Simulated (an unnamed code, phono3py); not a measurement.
# Lattice thermal conductivity of LiF: extrapolation from 400–600 K to 800 K and 300 K

A thermal model of a lithium fluoride window needs the conductivity κ over the whole working range, but a table may hold only a few temperatures. Here κ of rock-salt LiF has been computed at 400, 500 and 600 K from three-phonon and isotope scattering. What do a power law and a straight line of the thermal resistivity give at 800 K and at 300 K?

| quantity | symbol | value | unit | origin |
| --- | --- | --- | --- | --- |
| upper withheld temperature | $T^*$ | 800 | K | setting of the series |
| lower withheld temperature | $T_l$ | 300 | K | setting of the series |
| conductivity at 400 K | $\kappa_1$ | 14.87 | W/(m K) | computed [1] |
| conductivity at 600 K | $\kappa_3$ | 9.725 | W/(m K) | computed [1] |

[1] Computed: phono3py 4.10.0, DFT LDA, scalar-relativistic, plane waves, PAW; phono3py on the unnamed code's force constants.

Starting structures of one or more of the runs came from the Crystallography Open Database.

## Student's solution (contains a mistake)

*Phonon scattering increases linearly with temperature, so the conductivity falls linearly. I draw the line through the values at 400 and 600 K and extend it:*

$$\kappa(800\ \mathrm{K})=9.725+\frac{9.725-14.87}{600-400}\,(800-600)=4.580\ \mathrm{W/(m\,K)}$$

*The value at 300 K follows from the same line.*

## Tutor: the rate is linear, the lifetime is not

The first half of the sentence is right and the second doesn't follow from it. Conductivity is proportional to the phonon lifetime, which is the inverse of the scattering rate. If the rate is linear in T, then 1/κ is linear, and κ is a hyperbola.

The line itself gives the warning. It loses 5.145 W/(m K) in every 200 K and has only 4.580 left at 800 K, so it reaches zero before 1000 K, where LiF is still a solid that conducts heat. The computed value at 500 K, 11.74 W/(m K), was also ignored: κ drops by about 3.1 in the first 100 K and by only about 2.0 in the second.

## From phonon collisions to a resistivity

In the relaxation-time approximation, for a cubic crystal,

$$\kappa=\tfrac13\sum_\lambda C_\lambda v_\lambda^2\tau_\lambda ,$$

where $C_\lambda$ is the heat capacity of a mode per volume, $v_\lambda$ its group velocity and $\tau_\lambda$ its lifetime. Frequencies are held fixed, and only three-phonon and isotope scattering are kept. At high temperature

$$C_\lambda\simeq\frac{k_B}{V}\left[1-\frac{(\hbar\omega)^2}{12(k_BT)^2}\right],\qquad n+\tfrac12\simeq\frac{k_BT}{\hbar\omega}+\frac{\hbar\omega}{12k_BT}.$$

A phonon ω can split into ω′ and ω″, with weight $n'+n''+1$, or absorb a partner ω′ to form ω″, with weight $n'-n''$. Energy conservation brings both weights to one form:

$$\frac{k_BT\,\omega}{\hbar\,\omega'\omega''}\left[1\pm\frac{\hbar^2\omega'\omega''}{12(k_BT)^2}\right],$$

with plus for splitting and minus for absorption. The leading term gives a rate proportional to T and hence κ ∝ 1/T.

The corrections compete. On cooling, the falling heat capacity and the splitting term raise the resistivity $W=1/\kappa$ above proportionality. The absorption term lowers it, because the partners freeze out. Weak isotope scattering adds a nearly constant $W_{\rm iso}$. Together,

$$W\simeq AT+W_{\rm iso}-\frac{B}{T},$$

with B positive if the freezing-out wins. Near a temperature $T_0$ the tangent is

$$W=a+bT,\qquad a=W_{\rm iso}-\frac{2B}{T_0},\qquad b=A+\frac{B}{T_0^2}.$$

## The line through the resistivities

Fitted rows, W = 1000/κ; u = T less its mean, w = W less its mean; the sums of the last two columns are S_xx and S_xy (computed: phono3py 4.10.0, DFT LDA, scalar-relativistic, plane waves, PAW; phono3py on the unnamed code's force constants):

| κ (W/(m K)) | T (K) | W (10⁻³ m K/W) | u | w | u² | u·w |
| --- | --- | --- | --- | --- | --- | --- |
| 14.87 | 400 | 67.25 | −100.0 | −17.837 | 10000 | 1783.7 |
| 11.74 | 500 | 85.18 | 0.0 | 0.093 | 0 | 0.0 |
| 9.725 | 600 | 102.83 | 100.0 | 17.743 | 10000 | 1774.3 |
| sum | 1500 | 255.26 |  |  | 20000 | 3558.0 |
| mean | 500.0 | 85.087 |  |  |  |  |

Least squares gives the slope and the intercept, with W in 10⁻³ m K/W:

$$b=\frac{S_{xy}}{S_{xx}}=\frac{3558.0}{20000}=0.1779\ \text{per K}$$

$$a=\bar W-b\bar T=85.087-0.1779\times500.0=-3.863$$

Residuals of the line, W less (intercept + slope × T) (arithmetic):

| T | W | line | residual |
| --- | --- | --- | --- |
| 400 | 67.25 | 67.297 | −0.047 |
| 500 | 85.18 | 85.087 | 0.093 |
| 600 | 102.83 | 102.877 | −0.047 |

The root of the sum of squared residuals, divided by $n-2=1$ before the root is taken, is $s=0.11\times10^{-3}$ m K/W. With κ in W/(m K), the predictions are

$$\kappa^*_W=\frac{1000}{-3.863+0.1779\times800.0}=7.222$$

$$\kappa_{l,W}=\frac{1000}{-3.863+0.1779\times300.0}=20.20$$

## What the negative intercept says

At 500 K the intercept is a small share of the resistivity:

$$\frac{a}{W}=\frac{-3.863}{-3.863+0.1779\times500}=-0.045$$

Isotopes cannot cause the negative sign, since their contribution is positive:

Resistivity added by isotopes: 1000/κ with natural isotopes less that of the isotopically pure crystal (computed: phono3py 4.10.0, DFT LDA, scalar-relativistic, plane waves, PAW; phono3py on the unnamed code's force constants):

| T (K) | κ pure (W/(m K)) | ΔW (10⁻³ m K/W) |
| --- | --- | --- |
| 400 | 15.12 | 1.11 |
| 500 | 11.91 | 1.22 |
| 600 | 9.842 | 1.22 |

It is nearly constant, as the derivation requires, and about 1 in the units of a. Phonon–phonon scattering alone would therefore give an intercept of roughly −5: the freezing-out of partners wins.

## The power law

For $\kappa\propto T^{-m}$, the first and last fitted values give

$$m=\frac{\ln(14.87/9.725)}{\ln(600/400)}=\frac{\ln1.529}{\ln1.5}=\frac{0.4246}{\ln1.5}=1.05$$

The line has the local exponent $bT/(a+bT)=1-a/W$, which exceeds one by 0.045 at 500 K, in accord with this value. The power law, anchored at the nearer fitted end, predicts in W/(m K)

$$\kappa^*_{\rm pow}=9.725\left(\frac{800.0}{600}\right)^{-1.05}=7.190$$

$$\kappa_{l,\rm pow}=14.87\left(\frac{300.0}{400}\right)^{-1.05}=20.11$$

Neither law should be carried much colder:

Further members of the series, neither fitted nor withheld (colder than the range of the laws) (computed: phono3py 4.10.0, DFT LDA, scalar-relativistic, plane waves, PAW; phono3py on the unnamed code's force constants):

| T (K) | κ (W/(m K)) |
| --- | --- |
| 100 | 96.71 |
| 150 | 49.50 |
| 200 | 33.28 |

Between 200 and 100 K the computed κ grows by a factor of 2.9, where 1/T would give 2. The high-temperature expansion no longer holds there.

## Against the full calculation

| step | symbol | value | unit |
| --- | --- | --- | --- |
| slope of the resistivity | $b$ | 0.1779 | 10⁻³ m K/W per K |
| intercept | $a$ | −3.863 | 10⁻³ m K/W |
| scatter about the line | $s$ | 0.11 | 10⁻³ m K/W |
| predicted κ at 800 K, linear resistivity | $\kappa^*_{W}$ | 7.222 | W/(m K) |
| exponent of the power law through the first and last fitted rows | $m$ | 1.05 | – |
| predicted κ at 800 K, power law | $\kappa^*_{\rm pow}$ | 7.190 | W/(m K) |
| predicted κ at 300 K, linear resistivity | $\kappa_{l,W}$ | 20.20 | W/(m K) |
| predicted κ at 300 K, power law | $\kappa_{l,\rm pow}$ | 20.11 | W/(m K) |
| intercept as a share of the resistivity at the middle fitted temperature | $a/W$ | −0.045 | – |

| quantity | by hand | reference | unit | hand value less reference |
| --- | --- | --- | --- | --- |
| κ at 800 K, linear resistivity | 7.222 | 7.253 (a) | W/(m K) | −0.031 (−0.4 %) |
| κ at 800 K, power law | 7.190 | 7.253 (a) | W/(m K) | −0.063 (−0.9 %) |
| κ at 300 K, linear resistivity | 20.20 | 20.40 (a) | W/(m K) | −0.20 (−1.0 %) |
| κ at 300 K, power law | 20.11 | 20.40 (a) | W/(m K) | −0.29 (−1.4 %) |

(a) Full calculation of the withheld temperature, by phono3py 4.10.0, DFT LDA, scalar-relativistic, plane waves, PAW; phono3py on the unnamed code's force constants.

The references are computed at the withheld temperatures with the same method and force constants. They test the temperature laws, not the agreement of LDA conductivities with nature.

All four estimates are low, and the residuals show why. Measured from the line, the middle point stands about 0.14 above the two ends, more than the rounding of κ can produce. The resistivity is thus concave, as the term $-B/T$ demands. A parabola with this sag over 100 K drops four times as far over 200 K. At 300 K it would lie about 0.5 × 10⁻³ m K/W below the fitted line, or one per cent of W, which accounts for the miss there. At 800 K the same parabola would give nearly one per cent; the smaller miss found shows that the curvature weakens on heating, as that of $-B/T$ does.

The power law does worse at both ends because, with m above one, its resistivity curves the opposite way. Its exponent also stays fixed, while that of the line tends to one on heating.

The computed phonon spectrum reaches up to about 20 THz, which as $\hbar\omega/k_B$ is roughly 960 K. That lies above the fitted range, so the classical limit has not been reached for all modes. The nearly linear resistivity owes something to the partial cancellation of the quantum corrections. For this calculation the line is the better choice, good to about one per cent at both withheld temperatures.

## The next calculation

Four-phonon scattering and thermal expansion should come next. The four-phonon rate contains products of two occupations and grows as T², so it lowers κ by the largest share at 800 K and bends the resistivity upward. Expansion also steepens the fall of κ. A line fitted at 400–600 K would then give less of an underestimate at 800 K, or an overestimate.

A full solution of the Boltzmann equation would act the other way on the size of κ. It would raise the values, because the relaxation-time approximation counts normal processes as resistive.

Wall times in the study that this comes from, which may hold more runs than are used here (LDA, LiF), all on 16 threads of Arm Neoverse N1, shared host:

| program | run | atoms | k-mesh | cutoff | q-mesh | supercell | third-order supercell | dense mesh | runs | wall time |
| --- | --- | --- | --- | --- | --- | --- | --- | --- | --- | --- |
| unnamed code | cell relaxation | 2 | 10×10×10 | 420 eV | – | – | – | – | 2 | 0.7 to 2.4 s each |
| unnamed code | cell relaxation | 2 | 12×12×12 | 420 eV | – | – | – | – | 1 | 0.73 s |
| unnamed code | finite-displacement phonons and thermal conductivity | 2 in the unit cell | 8×8×8 | 420 eV | 8×8×8 | – | 4×4×4 | 27×27×27 | 1 | 28 min |
| phono3py | three-phonon scattering from given force constants | 2 in the unit cell | – | – | – | 8×8×8 | 4×4×4 | 27×27×27 | 2 | 14 to 15 min each |
